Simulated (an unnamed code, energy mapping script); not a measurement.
# CrSe2 monolayer: J from the energies of magnetic orders, part 2 of 2

Aim: the exchange couplings of CrSe2 monolayer from the energies of a few collinear orders, and the ordering temperature that they give.

PBE with U on Cr d by linear response, ortho-atomic projectors; plane waves, U on orthogonalised atomic orbitals unless named otherwise, collinear spin, no spin–orbit coupling.

So far. Step 10 (Run 7 (parallel; cell D, 12 atoms)): The run ends ferromagnetic. For each magnetic atom its energy differs from the parallel run of the first cell by 2.06 meV, an error that one common reference would have brought in. Step 11 (Compensated ++−− start in cell D (12 atoms)): The run ends antiferromagnetic, 99.02 meV a magnetic atom above the parallel order of its cell (energies taken at zero occupation width, not the printed F).

## (12) Run 9 (uncompensated +++−; cell D, 12 atoms)

This order reverses 3 of the 6 neighbours at 3.53 Å, 2 of the 6 neighbours at 6.11 Å and 2 of the 6 neighbours at 7.06 Å, counted for an average magnetic atom.

The input, input.yaml:

```yaml
crystal:
  lattice:
    - [0.0, 6.110789782, 0.0]
    - [-7.056132252, 12.221579564, 0.0]
    - [0.0, 0.0, 17.853596]
  atoms:
    - { symbol: Cr, position: [0.0, 0.0, 0.5], spin: 3.0 }
    - { symbol: Cr, position: [0.0, 0.25, 0.5], spin: 3.0 }
    - { symbol: Cr, position: [0.0, 0.5, 0.5], spin: 3.0 }
    - { symbol: Cr, position: [0.0, 0.75, 0.5], spin: -3.0 }
    - { symbol: Se, position: [0.333333333, 0.0, 0.420083] }
    - { symbol: Se, position: [0.333333333, 0.25, 0.420083] }
    - { symbol: Se, position: [0.333333333, 0.5, 0.420083] }
    - { symbol: Se, position: [0.333333333, 0.75, 0.420083] }
    - { symbol: Se, position: [0.666666667, 0.75, 0.579917] }
    - { symbol: Se, position: [0.666666667, 0.0, 0.579917] }
    - { symbol: Se, position: [0.666666667, 0.25, 0.579917] }
    - { symbol: Se, position: [0.666666667, 0.5, 0.579917] }
magnetization:
  spin_polarized: true
kpoints:
  mp_grid: { grid: [12, 6, 1] }
hamiltonian:
  xc: pbe
  hubbard:
    sites:
      - { species: Cr, l: d, u_eff: 4.72 }
      - { site: 0, l: d, u_eff: 4.72, starting_ns: [{ spin: up, occupation_matrix: cr1_major }, { spin: down, occupation_matrix: cr1_minor }] }
      - { site: 1, l: d, u_eff: 4.72, starting_ns: [{ spin: up, occupation_matrix: cr1_major }, { spin: down, occupation_matrix: cr1_minor }] }
      - { site: 2, l: d, u_eff: 4.72, starting_ns: [{ spin: up, occupation_matrix: cr1_major }, { spin: down, occupation_matrix: cr1_minor }] }
      - { site: 3, l: d, u_eff: 4.72, starting_ns: [{ spin: up, occupation_matrix: cr1_minor }, { spin: down, occupation_matrix: cr1_major }] }
    projectors: ortho-atomic
    occupation_matrices:
      cr1_major:
        matrix:
          - [0.982, 0.0, 0.0, 0.0, 0.0]
          - [0.0, 0.737, 0.0, 0.0, 0.162]
          - [0.0, 0.0, 0.737, 0.162, 0.0]
          - [0.0, 0.0, 0.162, 0.859, 0.0]
          - [0.0, 0.162, 0.0, 0.0, 0.859]
      cr1_minor:
        matrix:
          - [0.054, 0.0, 0.0, 0.0, 0.0]
          - [0.0, 0.178, 0.0, 0.0, -0.088]
          - [0.0, 0.0, 0.178, -0.088, 0.0]
          - [0.0, 0.0, -0.088, 0.119, 0.0]
          - [0.0, -0.088, 0.0, 0.0, 0.119]
scf:
  occupations: { method: fermi_dirac, width: 0.05 }
output:
  eigenvalues: true
```

The run is started by

```sh
dft run input.yaml --threads 4 --pin off --max-ram 8192MiB --backend cpu --events-out ev --progress --plain --runs-dir out
```

Wall time 2.7 min (4 threads of Arm Neoverse V1, shared host); peak memory 5.2 GiB; 11 min of CPU time.

The run ends ferrimagnetic, 73.47 meV a magnetic atom above the parallel order of its cell (energies taken at zero occupation width, not the printed F).

## (13) Mapping onto a Heisenberg model

Each energy difference is a sum of couplings weighted by the pairs that the order reverses. A few near shells are fitted to the differences by least squares. Energies are those extrapolated to zero occupation width, not the free energies F.

The orders side by side; each is measured from the parallel order in the same cell and on the same mesh:

| order | atoms | energy (meV a magnetic atom) | moments (μB) | moments kept as typed | opposed neighbours at 3.53, 6.11, 7.06 Å |
| --- | --- | --- | --- | --- | --- |
| parallel in cell A | 6 | 0.00 | 3.14 | yes | 0, 0, 0 |
| compensated +− in cell A | 6 | 116.73 | 3.04 | yes | 4, 4, 0 |
| parallel in cell B | 9 | 0.00 | 3.14 | yes | 0, 0, 0 |
| uncompensated ++− in cell B | 9 | 89.18 | 3.02 to 3.09 | yes | 4, 0, 4 |
| parallel in cell C | 9 | 0.00 | 3.14 | yes | 0, 0, 0 |
| uncompensated ++− in cell C | 9 | 77.40 | 3.06 to 3.11 | yes | 2.67, 4, 2.67 |
| parallel in cell D | 12 | 0.00 | 3.14 | yes | 0, 0, 0 |
| compensated ++−− in cell D | 12 | 99.02 | 3.06 | yes | 4, 2, 4 |
| uncompensated +++− in cell D | 12 | 73.47 | 3.00 to 3.12 | yes | 3, 2, 2 |

Fitted to E = −Σ J e·e over ordered pairs of unit vectors (J > 0 favours parallel moments):

| pair | distance (Å) | neighbours | J (meV) |
| --- | --- | --- | --- |
| Cr–Cr | 3.53 | 6 | 12.2 |
| Cr–Cr | 6.11 | 6 | 2.24 |
| Cr–Cr | 7.06 | 6 | -1.13 |

Adding the shell at 9.33 Å gives 12, 2.2, -1.1 and 0.14 meV and a mean-field temperature of 622 K.

Limits of this fit: couplings between layers, chains or clusters are absent from the fit or under 2 % of the largest, so temperatures below mark short-range order.

In mean field these couplings order at 618 K.

## (14) Monte Carlo

Mean field ignores fluctuations and overstates the ordering temperature, so the model is also sampled. The heat capacity peaks where order sets in.

Classical unit spins with these couplings on 30×30×1 copies of a cell that holds the lowest order (900 spins), heat-bath sweeps, cooled from random directions, 1004 sweeps to settle and 3014 measured at each temperature, averaged over 4 runs.

| T (K) | heat capacity (k_B a spin) |
| --- | --- |
| 74.2 | 1.06 |
| 127 | 1.05 |
| 206 | 1.14 |
| 259 | 1.28 |
| 311 | 1.47 |
| 364 | 1.77 |
| 390 | 1.62 |
| 443 | 1.24 |
| 496 | 0.90 |
| 549 | 0.72 |
| 628 | 0.48 |
| 680 | 0.40 |

The smoothed heat capacity has a broad peak at 360 K. An isotropic layer has no long-range order above 0 K, so no order parameter is shown.

## (15) Beside the first set of runs

The first set of orders, under PBE+U (3.5 eV), took 39 min of CPU time summed over its finished orders (seed run apart), these 38 min, beside 9.7 min for the response run.

| quantity | this set | first set |
| --- | --- | --- |
| J at 3.53 Å, meV | 12.2 | 9.59 |
| J at 6.11 Å, meV | 2.24 | 2.44 |
| J at 7.06 Å, meV | -1.13 | 0.0307 |

The coupling that led in the first set goes from 9.59 to 12.2 meV.

## (16) Outcome

| Property | Result |
| --- | --- |
| lowest order tried | parallel |
| largest fitted value, Cr–Cr at 3.53 Å | 12.2 meV |
| ordering temperature, mean field | 618 K |
| heat-capacity peak, Monte Carlo | 360 K |

Of the orders tried, CrSe2 monolayer prefers parallel moments under PBE+U (4.72 eV, computed). The coupling at 3.53 Å is 1.3 times that of the first set, at 1.2 times the CPU time. The largest fitted coupling is the Cr–Cr pair at 3.53 Å, ferromagnetic at 12 meV, across a ligand at about 90°. With 5 differences for 3 couplings the fit misses by 4.3 meV at most, a small part of the spread. In the fitted orders moments change by up to 4.3 % against the parallel run of the same cell, so their size stays put. Every order is gapless on its mesh at this level. In a metal exchange reaches farther, and a short model of fixed moments is less apt; where the compound is in fact an insulator, these couplings come from a wrongly metallic state. The fitted couplings above 2 % of the largest link the moments within layers only, where isotropic couplings give no order above 0 K. The peak at 360 K marks where short-range order sets in on this finite lattice; real ordering needs anisotropy.

[Logs and program files are shortened in this print: banners, set-up blocks, solver, clock and traceback lines can be left out without a mark of their own.]

[Logs are printed without paths, hosts, clocks, repeated set-up lines and the standing remarks that a program may print on its own settings, such as how far it seeks lower states.]

[Hosts, paths, dates, database ids (printed as entryN), source tags and the programs' standing remarks are cut or masked in the printed files.]

[Where a cell is said to come from a database of computed structures, the database is the Materials Project.]
